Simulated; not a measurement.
# GdTe: optical spectrum from first principles, part 2 of 2

What colour and refractive index does GdTe have at this level of theory?

DFT, PBE, plane-wave PAW, default files, scalar-relativistic, independent-particle optical response without local fields.

So far. Step 2 (Ground state and bands): There are states at the Fermi level within the smearing, so the occupations stay smeared and the carriers get a Drude term. The cell is left with a pressure of 0.5 GPa, as it stands unrelaxed at this level.

### 3. Spectrum

The spectrum is a sum over vertical transitions between filled and empty bands at the fixed density, so many empty bands are needed.

This step: DFT, PBE, plane-wave PAW, default files, scalar-relativistic, independent-particle optical response without local fields.

Contents of input.yaml:

```yaml
crystal:
  lattice:
    - [4.1415481358, 0.0, 0.0]
    - [-2.0707740679, 3.5866858966, 0.0]
    - [0.0, 0.0, 4.10524389]
  atoms:
    - { symbol: Gd, position: [0.0, 0.0, 0.5], spin: 7.0 }
    - { symbol: Te, position: [0.6666666667, 0.3333333333, 0.0] }
magnetization:
  spin_polarized: true
kpoints:
  mp_grid: { grid: [8, 8, 7] }
scf:
  occupations: { method: fermi_dirac, width: 0.1 }
hamiltonian:
  xc: pbe
  pseudopotentials: { kind: paw }
output:
  optics:
    e_range: [0, 30]
    de: 0.05
    sigma: 0.15
    drude_damping: 0.03
    nscf_kmesh: { grid: [11, 11, 10] }
    bands: auto
```

On the command line:

```bash
dft run input.yaml --threads 2 --pin off --max-ram 5120MiB --backend cpu --events-out ev --progress --plain --runs-dir out
```

Numbers of over 12 decimals in the logs are rounded to 6 here.

The program printed:

```text
[...]
Crystal: 2 atoms, lattice volume = 60.981 Å³
Basis set: ecut = 420 eV, 1177 PW (Γ)
Bands: 25, of which v1, the nominal top of the filled ones, is band 17 counted from 1 (16 counted from 0)
Symmetry: 12 space group operations
[...]
k-points: 40 of 448 (time reversal used)
[...]
Starting moments: Σ|m| = 7 μB on 1 of 2 sites
[...]
SCF iter   1: F=—  HF=-16315.855868 eV  |F-HF|=—  |Δ(HF+E_count)|=         —  Δρ=3.17e-2 (↑3.17e-2 ↓2.15e-2)  dr2=3.43e0  dr2_m=3.60e-2  M=7.091 μB ∫|m|=7.168 μB  β_m=0.30  ethr=3.10e-3  ⟨swp⟩=5.5  Hψ=8531  notcnv=0
[...]
SCF iter  16: F=-16315.002172 eV  HF=-16315.002172 eV  |F-HF|=0.00e0  |Δ(HF+E_count)|=    0.00e0  Δρ=5.22e-8 (↑1.05e-8 ↓5.22e-8)  dr2=1.56e-12  dr2_m=3.92e-13  M=7.678 μB ∫|m|=7.776 μB  ethr=1.00e-12  ⟨swp⟩=1.6  Hψ=4529  notcnv=0
SCF 1 converged in 16 iterations: F = -16315.002172 eV  dr2 = 1.56e-12
[...]
the search or the solves at the SCF's close seem to have found levels that the self-consistency loop had missed (the run counts 1). By its estimate they hold under 1e-12 electrons; where the run keeps them, the occupations were computed again with them
NSCF: frozen V_eff on 96 k-points
output.optics: what the bands over the 91 summed would add to eps1, eps2 and the energy-loss function is held between a lower and an upper bound (5 Lanczos steps). eps1, eps2 and their loss function (loss_summed_bands) are given on every row as the summed bands alone make them. Along an axis, on a row where the two bounds hold the loss function to about 1 % of the greater of itself and 0.5 % of |1/eps|, its cell (loss_completed) is given, with the completed eps1 and eps2 that it is formed of (a cell that is left empty reads nan in the table and null in the record). The two bounds hold it so along every axis on all 600 rows up to 30.000 eV. [rest of the remark cut]
SCF converged after 16 iterations
Magnetization: 7.6778 μB (20.8389 up, 13.1611 down)
Absolute magnetization: 7.7767 μB (∫|ρ↑−ρ↓|, with the PAW one-centre terms)
[...]
Per-site moments (μB) at R_I (Å): [(7.163712, 1.299914), (-0.036806, 1.299914)]
Free energy (F): -16315.002172 eV
[...]
Internal energy: -16314.920729 eV  (E = F + TS)
E sigma→0 (E₀):  -16314.961451 eV
Entropy (-TS):   -0.081443 eV (-40.721 meV/atom)
Fermi energy:    12.187753 eV
[...]
--- Band table (eV; the first three rows and the last of 80) ---
  k-point 0 ↑: bands = [... 13 lower, 7.4313, 7.4412, 7.4412, 7.4630, 9.9660, 9.9660, 10.3792, 10.7106, ... 4 higher]
  k-point 1 ↑: bands = [... 13 lower, 7.4201, 7.4482, 7.4482, 7.4631, 8.9308, 10.0673, 10.0673, 11.9201, ... 4 higher]
  k-point 2 ↑: bands = [... 13 lower, 7.4151, 7.4626, 7.4626, 7.4633, 7.6697, 10.3017, 10.3017, 13.0396, ... 4 higher]
  k-point 39 ↓: bands = [... 13 lower, 12.5303, 12.5603, 12.6071, 12.6166, 12.6269, 12.6521, 12.6532, 13.6192, ... 4 higher]
```

Run time: 23 min. Hardware: 2 threads of Arm Neoverse N1, shared host; peak memory 2.6 GiB.

Numbers from this step:

| Property | Result |
| --- | --- |
| magnetization | 7.678 μB |
| absolute magnetization | 7.777 μB |
| site moments | 7.164, -0.03681 μB |
| main peak of the optical conductivity above 1 eV, first axis | 5.212 eV |
| Drude plasma energy, first axis | 2.162 eV |
| bands summed | 91 |
| spectra valid up to | 49.76 eV |
| program's estimate of the k-sum error in Im epsilon | 0.5 % |
| electrons in the f-sum | 30.62 |

The Im ε has structure finer than the step of the table below, so its rows give means over 1 eV, whole bins alone (the curve runs from 0.3 to 30 eV). Peaks (eV: height): E ∥ x or y 2.4: 10.3, 5.2: 14.3; E ∥ z 2.4: 15.1, 3.9: 15.1, 5.0: 14.8, 25.2: 2.07.

The Im ε by photon energy; means over each step:

```
photon energy (eV)  E ∥ x or y  E ∥ z
                 1        4.80   4.60
                 2        8.51   9.29
                 3        7.43   9.84
                 4        8.36   12.4
                 5        12.2   12.9
                 6        8.14   9.29
                 7        4.74   5.92
                 8        3.59   2.98
                 9        2.78   1.99
                10        1.77   1.20
                11        1.45   1.19
                12        1.02  0.762
                13       0.641  0.596
                14       0.572  0.456
                15       0.448  0.279
                16       0.355  0.266
                17       0.266  0.194
                18       0.172  0.143
                19       0.157  0.104
                20       0.143  0.101
                21       0.515  0.367
                22       0.597  0.293
                23       0.766  0.704
                24        1.20   1.19
                25        1.69   1.87
                26        1.54   1.48
                27       0.723  0.734
                28       0.449  0.495
                29       0.346  0.348
```

The Re ε by photon energy:

```
photon energy (eV)  E ∥ x or y    E ∥ z
                 1        10.1     9.83
                 2        9.95     15.2
                 3        5.42     5.17
                 4        7.81     5.17
                 5        4.65     1.88
                 6       -3.01    -2.47
                 7       -2.23    -4.48
                 8       -1.66    -3.32
                 9       -1.73    -2.39
                10       -1.40    -1.28
                11      -0.838   -0.885
                12      -0.820   -0.828
                13      -0.357   -0.324
                14      0.0441  -0.0995
                15      0.0506   0.0740
                16       0.381    0.323
                17       0.433    0.426
                18       0.660    0.633
                19       0.860    0.812
                20        1.11     1.06
                21        1.27     1.08
                22       0.897     1.15
                23        1.57     1.80
                24        1.59     1.62
                25       0.863     1.04
                26       0.106    0.108
                27      -0.144  -0.0708
                28      0.0391  0.00339
                29       0.411    0.405
                30       0.383    0.376
```

Values under 1 per cm are given as 1. Absorption coefficient against photon energy:

```
photon energy (eV)  E ∥ x or y (1/cm)  E ∥ z (1/cm)
              1.00              48210         43239
              2.00              2.3e5         1.8e5
              3.00              4.1e5         5.0e5
              4.00              5.3e5         9.3e5
              5.00              1.1e6         1.3e6
              6.00              1.5e6         1.5e6
              7.00              1.4e6         1.7e6
              8.00              1.4e6         1.6e6
              9.00              1.5e6         1.5e6
             10.00              1.4e6         1.2e6
             11.00              1.3e6         1.2e6
             12.00              1.2e6         1.2e6
             13.00              9.6e5         9.4e5
             14.00              7.3e5         7.4e5
             15.00              6.5e5         4.4e5
             16.00              4.3e5         3.7e5
             17.00              3.2e5         2.4e5
             18.00              1.8e5         1.7e5
             19.00              1.6e5         1.1e5
             20.00              1.3e5         86936
             21.00              4.7e5         4.4e5
             22.00              5.7e5         2.7e5
             23.00              7.6e5         5.6e5
             24.00              1.1e6         1.0e6
             25.00              1.8e6         1.9e6
             26.00              2.2e6         2.1e6
             27.00              1.8e6         1.6e6
             28.00              1.3e6         1.5e6
             29.00              7.4e5         8.2e5
             30.00              5.6e5         4.9e5
```

The loss function −Im 1/ε at q → 0 has structure finer than the step of the table below, so its rows give means over 0.5 eV, whole bins alone (the curve runs from 0.3 to 30 eV). Peaks (eV: height): E ∥ x or y 15.10: 2.47, 21.80: 0.595, 28.30: 2.87, 29.70: 1.60; E ∥ z 14.95: 4.11, 28.30: 3.25, 29.70: 1.70.

Table of loss function −Im 1/ε at q → 0 by energy loss; means over each step:

```
energy loss (eV)  E ∥ x or y   E ∥ z
             1.0      0.0396  0.0340
             1.5      0.0464  0.0285
             2.0      0.0509  0.0273
             2.5      0.0710  0.0493
             3.0      0.0876  0.0791
             3.5      0.0772  0.0528
             4.0      0.0643  0.0609
             4.5      0.0724  0.0789
             5.0      0.0716  0.0690
             5.5      0.0842  0.0869
             6.0       0.110   0.102
             6.5       0.141  0.0998
             7.0       0.172   0.108
             7.5       0.212   0.126
             8.0       0.229   0.153
             8.5       0.248   0.197
             9.0       0.262   0.206
             9.5       0.300   0.246
            10.0       0.353   0.377
            10.5       0.483   0.493
            11.0       0.515   0.522
            11.5       0.549   0.543
            12.0       0.615   0.620
            12.5       0.881    1.04
            13.0        1.22    1.29
            13.5        1.73    1.50
            14.0        1.73    2.11
            14.5        1.67    2.38
            15.0        2.27    3.51
            15.5        2.02    2.04
            16.0        1.38    1.55
            16.5        1.35    1.22
            17.0        1.02   0.867
            17.5       0.610   0.457
            18.0       0.366   0.351
            18.5       0.273   0.236
            19.0       0.207   0.158
            19.5       0.154   0.105
            20.0       0.106  0.0793
            20.5       0.117   0.127
            21.0       0.220   0.263
            21.5       0.356   0.250
            22.0       0.451   0.192
            22.5       0.170  0.0916
            23.0       0.262   0.176
            23.5       0.324   0.301
            24.0       0.309   0.302
            24.5       0.374   0.324
            25.0       0.461   0.395
            25.5       0.522   0.540
            26.0       0.645   0.715
            26.5       0.847   0.775
            27.0        1.45    1.52
            27.5        1.74    1.51
            28.0        2.11    1.95
            28.5        1.94    2.13
            29.0        1.21    1.24
            29.5        1.47    1.59
```

The reflectivity at normal incidence has structure finer than the step of the table below, so its rows give means over 1 eV, whole bins alone (the curve runs from 0.3 to 30 eV). Peaks (eV: height): E ∥ x or y 2.4: 36.7, 5.5: 48.8, 10.2: 43.1, 12.1: 40.9, 26.9: 24.2, 28.1: 19.0; E ∥ z 2.4: 43.8, 7.5: 57.7, 9.3: 57.3, 11.9: 49.8, 26.6: 26.9, 28.2: 21.6.

Reflectivity at normal incidence against photon energy; means over each step:

```
photon energy (eV)  E ∥ x or y (%)  E ∥ z (%)
                 1            30.1       30.2
                 2            34.5       38.8
                 3            30.7       35.7
                 4            33.2       41.1
                 5            42.3       45.1
                 6            48.0       48.1
                 7            43.9       55.4
                 8            39.1       55.5
                 9            41.0       54.8
                10            41.5       49.7
                11            34.4       39.5
                12            38.7       45.4
                13            32.7       33.4
                14            18.8       28.3
                15            16.8       20.9
                16            7.45       7.87
                17            4.76       4.38
                18            1.44       1.48
                19           0.353      0.394
                20           0.268      0.154
                21            2.05      0.961
                22            2.39      0.860
                23            3.28       3.69
                24            5.57       5.47
                25            10.3       11.7
                26            17.1       16.1
                27            21.3       20.3
                28            15.2       16.4
                29            6.29       6.69
```

From ε follow the optical constants at some laser and lamp lines:

```
wavelength (nm)  n xy   k xy  R (%) xy  1/α xy   n z    k z  R (%) z   1/α z
           1550  2.40  0.537      18.9  230 nm  2.84  0.852     26.6  145 nm
            800  3.37  1.270      34.9   50 nm  3.70  0.910     35.4   70 nm
            532  3.29  1.528      36.6   28 nm  4.07  1.796     43.7   24 nm
            450  2.74  1.457      32.0   25 nm  3.07  1.970     39.9   18 nm
            365  2.69  1.164      28.2   25 nm  3.10  1.078     31.0   27 nm
            308  3.10  1.333      33.3   18 nm  3.17  2.309     44.2   11 nm
            248  2.99  2.074      40.9  9.5 nm  2.90  2.548     46.5  7.7 nm
```

In reflection the computed colour is grey: x = 0.311, y = 0.342, luminous reflectivity 38 %.

### 4. Results

```
gap on the path                                              : 0 eV
main peak of the optical conductivity above 1 eV, first axis : 5.21 eV
Drude plasma energy, first axis                              : 2.16 eV
```

**Reading.** At this level (PBE, independent particles) GdTe is a metal with a Drude plasma energy of 2.2 eV along x, 2.2 eV along y and 1.9 eV along z; it reflects 36 % at 550 nm for E ∥ x. Along x the bare Drude plasma energy is 2.2 eV; Re ε first rises through zero at 0.60 eV, far lower, because interband transitions screen the carriers. Im ε is 4.7 there, so the loss peak at that energy is weak. In reflection the computed colour is grey: x = 0.311, y = 0.342, luminous reflectivity 38 %. In the base run ε includes the program's bounded estimate of what the bands above those summed add. The carriers' damping of 0.03 eV is typed, not computed; at 0.8 eV the carriers give 11 % of Im ε along the first axis; the rest comes from the sum over bands, which at low energy also holds close bands and the noise of the mesh. Open f shells are treated without a Hubbard term, which puts f bands too near the Fermi level. Spin-orbit coupling is left out although heavy atoms are present. The magnetic state comes from one start and need not be the lowest. The Fermi-Dirac width of 0.1 eV acts as an electron temperature of 1200 K in the carriers' term. Besides steps told in other documents, this task had 1 step that the program refused or didn't finish and 1 step that ran out of time; those not told in a step above aren't shown.

[Logs are printed without paths, hosts, clocks, repeated set-up lines and the standing remarks that a program may print on its own settings, such as how far it seeks lower states.]

[Hosts, paths, dates, database ids (printed as entryN), source tags and the programs' standing remarks are cut or masked in the printed files.]
